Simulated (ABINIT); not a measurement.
# AlAs (F-43m): changed settings of a GW run in ABINIT

A base run on AlAs (F-43m), then changed inputs.

Program: ABINIT 10.8.3. Level of theory: PBE and many-body steps on it, plane waves. Results are calculated unless marked as measured.

## (1) Set-up

It takes space group F-43m (No. 216, cubic). Conventional cell: a = 5.661 Å, b = 5.661 Å, c = 5.661 Å, α = 90.00°, β = 90.00°, γ = 90.00°. Nearest to Al lie 4 As at 2.45 Å. As has 4 Al at 2.45 Å nearest. Farther neighbours are not listed.

The cell and positions come from the Crystallography Open Database and are kept as given unless a step says otherwise.

## (2) Screening, 6×6×6 mesh, 144 bands, screening to 190.5 eV

This step: ABINIT 10.8.3; RPA screening on PBE, plane waves, norm-conserving pseudopotentials.

The RPA dielectric matrix is built and inverted for each q.

The input, run.abi:

```
acell 3*1.0 Angstrom
rprim 
  -0.000000000000 2.830400000000 2.830400000000
  2.830400000000 0.000000000000 2.830400000000
  2.830400000000 2.830400000000 0.000000000000
ntypat 2
znucl 13 33
natom 2
typat 1 2
xred 
  0.000000000000 0.000000000000 0.000000000000
  0.250000000000 0.250000000000 0.250000000000
pp_dirpath "pseudos"
pseudos "Al.upf, As.upf"
ecut 38
ngkpt 6 6 6
nshiftk 1
shiftk 0 0 0
kptopt 1
chksymbreak 0
istwfk *1
occopt 1
irdwfk 1
optdriver 3
nband 144
ecuteps 7
inclvkb 2
awtr 1
symchi 1
indata_prefix "in"
outdata_prefix "out"
tmpdata_prefix "tmp"
```

Launch:

```
> OMP_NUM_THREADS=1 mpirun -n 4 abinit run.abi > log
```

The program printed:

```text
.Version 10.8.3 of ABINIT. v10.8.2 released Aug 2026.

 Symmetries : space group F-4 3 m (#216); Bravais cF (face-center cubic)
[... echo of the input left out ...]
== DATASET  1 ==================================================================
-   mpi_nproc: 4, omp_nthreads: 1 (-1 if OMP is not activated)

--- !DatasetInfo
iteration_state: {dtset: 1, }
dimensions: {natom: 2, nkpt: 16, mband: 144, nsppol: 1, nspinor: 1, nspden: 1, mpw: 3479, }
cutoff_energies: {ecut:  38.0, pawecutdg:  -1.0, }
electrons: {nelect:   1.80000000E+01, charge:   0.00000000E+00, occopt:   1.00000000E+00, tsmear:   1.00000000E-02, }

 SCREENING: Calculation of the susceptibility and dielectric matrices

 Based on a program developped by R.W. Godby, V. Olevano, G. Onida, and L. Reining.
 Incorporated in ABINIT by V. Olevano, G.-M. Rignanese, and M. Torrent.
.Using double precision arithmetic ; gwpc =  8

[... cell and pseudopotentials left out ...]
--------------------------------------------------------------------------------

 ==== K-mesh for the wavefunctions ====
 Number of points in the irreducible wedge :    16
[... list of points left out ...]
 Together with 24 symmetry operations and time-reversal symmetry
 yields   216 points in the full Brillouin Zone.

 ==== Q-mesh for the screening function ====
 Number of points in the irreducible wedge :    16
[... list of points left out ...]
 Together with 24 symmetry operations and time-reversal symmetry
 yields   216 points in the full Brillouin Zone.

 setmesh: FFT mesh size selected  =    30x   30x   30
          total number of points  =        27000

 vcoul_init : cutoff-mode = AUXILIARY_FUNCTION
 q-points for optical limit:   1
     1)      0.000010    0.000020    0.000030

- screening: taking advantage of time-reversal symmetry
- Maximum band index for partially occupied states nbvw = 9
- Remaining bands to be divided among processors   nbcw = 135
- Number of bands treated by each node ~33

 Number of electrons calculated from density =   18.0000; Expected =   18.0000
 average of density, n =  0.058817
 r_s =    1.5952
 omega_plasma =   23.3941 [eV]

 calculating chi0 at frequencies [eV] :
  1    0.000000E+00    0.000000E+00
  2    0.000000E+00    2.339413E+01

--------------------------------------------------------------------------------
  q-point number  1        q = ( 0.000000, 0.000000, 0.000000) [r.l.u.]
--------------------------------------------------------------------------------
[... chi0 elements left out ...]
 For q-point:  0.000010 0.000020 0.000030
  dielectric constant =  10.1384
  dielectric constant without local fields =  11.5018

  Average fulfillment of the sum rule on Im[epsilon] for q-point    1 :     74.78  [%]
[... wings left out ...]
  q-point number  2        q = ( 0.166667, 0.000000, 0.000000) [r.l.u.]
--------------------------------------------------------------------------------
[... chi0 elements left out ...]
  Average fulfillment of the sum rule on Im[epsilon] for q-point    2 :     89.99  [%]

 [... 14 further q-points ...]
```

It took 8.7 min on 4 MPI ranks of Intel Xeon Platinum 8259CL at 2.50GHz (Skylake/Cascade Lake), shared host; peak memory 1.8 GiB; 35 min of CPU time.

This step gave:

* ε∞ with local fields, on this mesh, along the program's q direction: 10.14
* the same without local fields: 11.50
* plasma frequency: 23.39 eV
* plane waves in the screening matrix: 283

Local fields lower ε∞ by 12 %.

## (3) Base

The self-energy is evaluated for the states that the input lists, and the levels follow from it, in one-shot runs by the linearised quasiparticle equation.

This step: G0W0 on PBE, plane waves, norm-conserving pseudopotentials.

run.abi: that of step 2 with these lines changed.

```diff
@@ -23,8 +23,17 @@
 irdwfk 1
-optdriver 3
+optdriver 4
 nband 144
+gwcalctyp 0
+ecutsigx 38
+symsigma 1
+nkptgw 2
+kptgw 
+  0.0000000000 0.0000000000 0.0000000000
+  0.5000000000 0.5000000000 0.0000000000
+bdgw 
+  7 13
+  8 11
 ecuteps 7
-inclvkb 2
-awtr 1
-symchi 1
+irdscr 1
+ppmodel 1
 indata_prefix "in"
```

The program printed:

```text
.Version 10.8.3 of ABINIT. v10.8.2 released Aug 2026.

 Symmetries : space group F-4 3 m (#216); Bravais cF (face-center cubic)
[... echo of the input left out ...]
== DATASET  1 ==================================================================
-   mpi_nproc: 4, omp_nthreads: 1 (-1 if OMP is not activated)

--- !DatasetInfo
iteration_state: {dtset: 1, }
dimensions: {natom: 2, nkpt: 16, mband: 144, nsppol: 1, nspinor: 1, nspden: 1, mpw: 3479, }
cutoff_energies: {ecut:  38.0, pawecutdg:  -1.0, }
electrons: {nelect:   1.80000000E+01, charge:   0.00000000E+00, occopt:   1.00000000E+00, tsmear:   1.00000000E-02, }

 SIGMA: Calculation of the GW corrections

 Based on a program developped by R.W. Godby, V. Olevano, G. Onida, and L. Reining.
 Incorporated in ABINIT by V. Olevano, G.-M. Rignanese, and M. Torrent.
.Using double precision arithmetic ; gwpc =  8

[... cell and pseudopotentials left out ...]
--------------------------------------------------------------------------------

 ==== K-mesh for the wavefunctions ====
 Number of points in the irreducible wedge :    16
[... list of points left out ...]
 Together with 24 symmetry operations and time-reversal symmetry
 yields   216 points in the full Brillouin Zone.

 ==== Q-mesh for screening function ====
 Number of points in the irreducible wedge :    16
[... list of points left out ...]
 Together with 24 symmetry operations and time-reversal symmetry
 yields   216 points in the full Brillouin Zone.

 vcoul_init : cutoff-mode = AUXILIARY_FUNCTION
 q-points for optical limit:   1
     1)      0.000010    0.000020    0.000030
 setmesh: FFT mesh size selected  =    45x   45x   45
          total number of points  =        91125

 Number of electrons calculated from density =   18.0000; Expected =   18.0000
 average of density, n =  0.058817
 r_s =    1.5952
 omega_plasma =   23.3941 [eV]

 === KS Band Gaps ===
  >>>> For spin  1
   Minimum direct gap =   2.0450 [eV], located at k-point      :   0.0000  0.0000  0.0000
   Fundamental gap    =   1.4364 [eV], Top of valence bands at :   0.0000  0.0000  0.0000
                                       Bottom of conduction at :   0.5000  0.5000  0.0000
 SIGMA fundamental parameters:
 PLASMON POLE MODEL  1
 number of plane-waves for SigmaX                 3479
 number of plane-waves for SigmaC and W            283
 number of plane-waves for wavefunctions          3479
 number of bands                                   144
 number of independent spin polarizations            1
 number of spinorial components                      1
 number of k-points in IBZ                          16
 number of q-points in IBZ                          16
 number of symmetry operations                      24
 number of k-points in BZ                          216
 number of q-points in BZ                          216
 number of frequencies for dSigma/dE                 9
 frequency step for dSigma/dE [eV]                0.25
 number of omega for Sigma on real axis              0
 max omega for Sigma on real axis  [eV]           0.00
 zcut for avoiding poles [eV]                     0.10

 EPSILON^-1 parameters (SCR file):
 dimension of the eps^-1 matrix on file            283
 dimension of the eps^-1 matrix used               283
 number of plane-waves for wavefunctions          3479
 number of bands                                   144
 number of q-points in IBZ                          16
 number of frequencies                               2
 number of real frequencies                          1
 number of imag frequencies                          1

 matrix elements of self-energy operator (all in [eV])

 Perturbative Calculation

--- !SelfEnergy_ee
iteration_state: {dtset: 1, }
kpoint     : [   0.000,    0.000,    0.000, ]
spin       : 1
KS_gap     :    2.045
QP_gap     :    3.101
Delta_QP_KS:    1.056
data: !SigmaeeData |
     Band     E0 <VxcDFT>   SigX SigC(E0)      Z dSigC/dE  Sig(E)    E-E0       E
        7   3.572 -12.465 -15.110   1.202   0.781  -0.280 -13.593  -1.128   2.444
        8   3.572 -12.465 -15.110   1.202   0.781  -0.280 -13.593  -1.128   2.444
        9   3.572 -12.465 -15.110   1.202   0.781  -0.280 -13.593  -1.128   2.444
       10   5.617 -11.525  -7.852  -3.764   0.791  -0.265 -11.597  -0.072   5.545
       11   7.866  -9.431  -4.948  -4.328   0.783  -0.278  -9.310   0.122   7.988
       12   7.866  -9.431  -4.948  -4.328   0.783  -0.278  -9.310   0.122   7.988
       13   7.866  -9.431  -4.948  -4.328   0.783  -0.278  -9.310   0.122   7.988

--- !SelfEnergy_ee
iteration_state: {dtset: 1, }
kpoint     : [   0.500,    0.500,    0.000, ]
spin       : 1
KS_gap     :    3.609
QP_gap     :    4.692
Delta_QP_KS:    1.083
data: !SigmaeeData |
     Band     E0 <VxcDFT>   SigX SigC(E0)      Z dSigC/dE  Sig(E)    E-E0       E
        8   1.400 -11.210 -14.560   1.856   0.768  -0.302 -12.357  -1.147   0.253
        9   1.400 -11.210 -14.560   1.856   0.768  -0.302 -12.357  -1.147   0.253
       10   5.009  -8.331  -4.737  -3.673   0.800  -0.250  -8.395  -0.063   4.945
       11   5.873  -8.984  -5.211  -3.718   0.797  -0.254  -8.941   0.043   5.916

== END DATASET(S) ==============================================================
================================================================================

 -outvars: echo values of variables after computation  --------
           etotal      0.0000000000E+00
            nband         144
             nkpt          16
          spgroup         216
 [... the other variables as echoed above ...]

 Calculation completed.
```

It took 55 s on 4 MPI ranks; peak memory 1.8 GiB.

Numbers from this step:

```yaml
g0w0_gap_on_the_points_computed: 2.501 eV
starting_gap_on_the_mesh: 1.436 eV
k_of_the_valence_top: 0, 0, 0
k_of_the_conduction_bottom: 0.5, 0.5, 0
z_at_the_valence_top: 0.781
z_at_the_conduction_bottom: 0.8
least_direct_g0w0_gap_on_the_computed_points: 3.101 eV
```

The gap on the mesh goes from 1.44 eV to 2.50 eV, a correction of +1.06 eV.

## (4) Coulomb singularity

run.abi: that of step 3 with these lines changed.

```diff
@@ -38,2 +38,3 @@
 ppmodel 1
+gw_icutcoul 7
 indata_prefix "in"
```

The program printed:

```text
.Version 10.8.3 of ABINIT. v10.8.2 released Aug 2026.

 Symmetries : space group F-4 3 m (#216); Bravais cF (face-center cubic)
[... echo of the input left out ...]
== DATASET  1 ==================================================================
-   mpi_nproc: 4, omp_nthreads: 1 (-1 if OMP is not activated)

--- !DatasetInfo
iteration_state: {dtset: 1, }
dimensions: {natom: 2, nkpt: 16, mband: 144, nsppol: 1, nspinor: 1, nspden: 1, mpw: 3479, }
cutoff_energies: {ecut:  38.0, pawecutdg:  -1.0, }
electrons: {nelect:   1.80000000E+01, charge:   0.00000000E+00, occopt:   1.00000000E+00, tsmear:   1.00000000E-02, }

 SIGMA: Calculation of the GW corrections

 Based on a program developped by R.W. Godby, V. Olevano, G. Onida, and L. Reining.
 Incorporated in ABINIT by V. Olevano, G.-M. Rignanese, and M. Torrent.
.Using double precision arithmetic ; gwpc =  8

[... cell and pseudopotentials left out ...]
--------------------------------------------------------------------------------

 ==== K-mesh for the wavefunctions ====
 Number of points in the irreducible wedge :    16
[... list of points left out ...]
 Together with 24 symmetry operations and time-reversal symmetry
 yields   216 points in the full Brillouin Zone.

 ==== Q-mesh for screening function ====
 Number of points in the irreducible wedge :    16
[... list of points left out ...]
 Together with 24 symmetry operations and time-reversal symmetry
 yields   216 points in the full Brillouin Zone.

 vcoul_init : cutoff-mode = AUX_GB
 q-points for optical limit:   1
     1)      0.000010    0.000020    0.000030
 setmesh: FFT mesh size selected  =    45x   45x   45
          total number of points  =        91125

 Number of electrons calculated from density =   18.0000; Expected =   18.0000
[...]
number of omega for Sigma on real axis              0
 max omega for Sigma on real axis  [eV]           0.00
 zcut for avoiding poles [eV]                     0.10

 EPSILON^-1 parameters (SCR file):
 dimension of the eps^-1 matrix on file            283
 dimension of the eps^-1 matrix used               283
 number of plane-waves for wavefunctions          3479
 number of bands                                   144
 number of q-points in IBZ                          16
 number of frequencies                               2
 number of real frequencies                          1
 number of imag frequencies                          1

 matrix elements of self-energy operator (all in [eV])

 Perturbative Calculation

--- !SelfEnergy_ee
iteration_state: {dtset: 1, }
kpoint     : [   0.000,    0.000,    0.000, ]
spin       : 1
KS_gap     :    2.045
QP_gap     :    3.101
Delta_QP_KS:    1.056
data: !SigmaeeData |
     Band     E0 <VxcDFT>   SigX SigC(E0)      Z dSigC/dE  Sig(E)    E-E0       E
        7   3.572 -12.465 -15.118   1.205   0.781  -0.280 -13.596  -1.131   2.441
        8   3.572 -12.465 -15.118   1.205   0.781  -0.280 -13.596  -1.131   2.441
        9   3.572 -12.465 -15.118   1.205   0.781  -0.280 -13.596  -1.131   2.441
[...]
--- !SelfEnergy_ee
iteration_state: {dtset: 1, }
kpoint     : [   0.500,    0.500,    0.000, ]
spin       : 1
KS_gap     :    3.609
QP_gap     :    4.693
Delta_QP_KS:    1.084
data: !SigmaeeData |
     Band     E0 <VxcDFT>   SigX SigC(E0)      Z dSigC/dE  Sig(E)    E-E0       E
[...]
10   5.009  -8.331  -4.737  -3.676   0.800  -0.250  -8.397  -0.066   4.943
       11   5.873  -8.984  -5.211  -3.722   0.797  -0.255  -8.944   0.040   5.914

== END DATASET(S) ==============================================================
================================================================================

 -outvars: echo values of variables after computation  --------
           etotal      0.0000000000E+00
            nband         144
             nkpt          16
          spgroup         216
 [... the other variables as echoed above ...]

 Calculation completed.
```

Wall time 46 s (4 MPI ranks); peak memory 1.8 GiB; 3 min of CPU time.

This step gave:

* G0W0 gap on the points computed: 2.502 eV
* starting gap on the mesh: 1.436 eV
* k of the valence top: 0, 0, 0
* k of the conduction bottom: 0.5, 0.5, 0
* Z at the valence top: 0.781
* Z at the conduction bottom: 0.8
* least direct G0W0 gap on the computed points: 3.102 eV

Against G0W0 in ABINIT (6×6×6 mesh, 144 bands, screening to 190.5 eV, Godby-Needs plasmon pole), the gap moves by +0.001 eV.

## (5) The runs together

Times are wall times on 4 MPI ranks of Intel Xeon Platinum 8259CL at 2.50GHz (Skylake/Cascade Lake), shared host, good to a factor of about two. A run's time includes the screening step that it read.

| run | mesh | bands | screening cutoff (eV) | DFT gap (eV) | gap on the mesh (eV) | direct (eV) | ε∞ used | time |
| --- | --- | --- | --- | --- | --- | --- | --- | --- |
| base | 6×6×6 | 144 | 190.5 | 1.436 | 2.501 | 3.101 | 10.14 | 9.6 min |
| Coulomb singularity | 6×6×6 | 144 | 190.5 | 1.436 | 2.502 | 3.102 | 10.14 | 9.5 min |

## (6) Summary of results

| Property | Result |
| --- | --- |
| base | 2.501 eV |
| Coulomb singularity | 2.502 eV |
| known limits | not at the basis limit; exchange with frozen shells missing; no spin-orbit coupling |

Coulomb singularity: no change against base (keys changed: gw_icutcoul). Bands and cutoff are finite, so the gap is not at the basis limit. The miss can reach some tenths of an eV and take either sign; the mesh is an error of its own. In the G0W0 runs levels were corrected at 2 k points alone, so a gap called «on the mesh» is the least over those, and an edge elsewhere would be missed. The norm-conserving file of at least one element keeps a d shell over frozen s and p shells of the same row. Exchange with those shells is missing from the self-energy, an error of 0.3 to 0.9 eV in cases checked, whose sign depends on which edge lies on those atoms. The many-body steps are scalar-relativistic: spin-orbit coupling is not in them.

[Paths, hosts, dates, memory and timing lines, banners, echoed tables and standing remarks are left out of the program output.]

[Logs are printed without paths, hosts, clocks, repeated set-up lines and the standing remarks that a program may print on its own settings, such as how far it seeks lower states.]

[Runs of the session that timed out or met a known fault of the program may be left out.]

[Hosts, paths, dates, database ids (printed as entryN), source tags and the programs' standing remarks are cut or masked in the printed files.]

[G0W0 gaps are taken among the corrected bands and points alone; a level outside them can change the order at an edge.]

[Where the unnamed code stands beside ABINIT at settings called matched, ABINIT's density can come from a denser mesh and the files from another edition; pairs whose starting gaps differed by over 0.03 eV were left out, so agreement reads better than it is.]
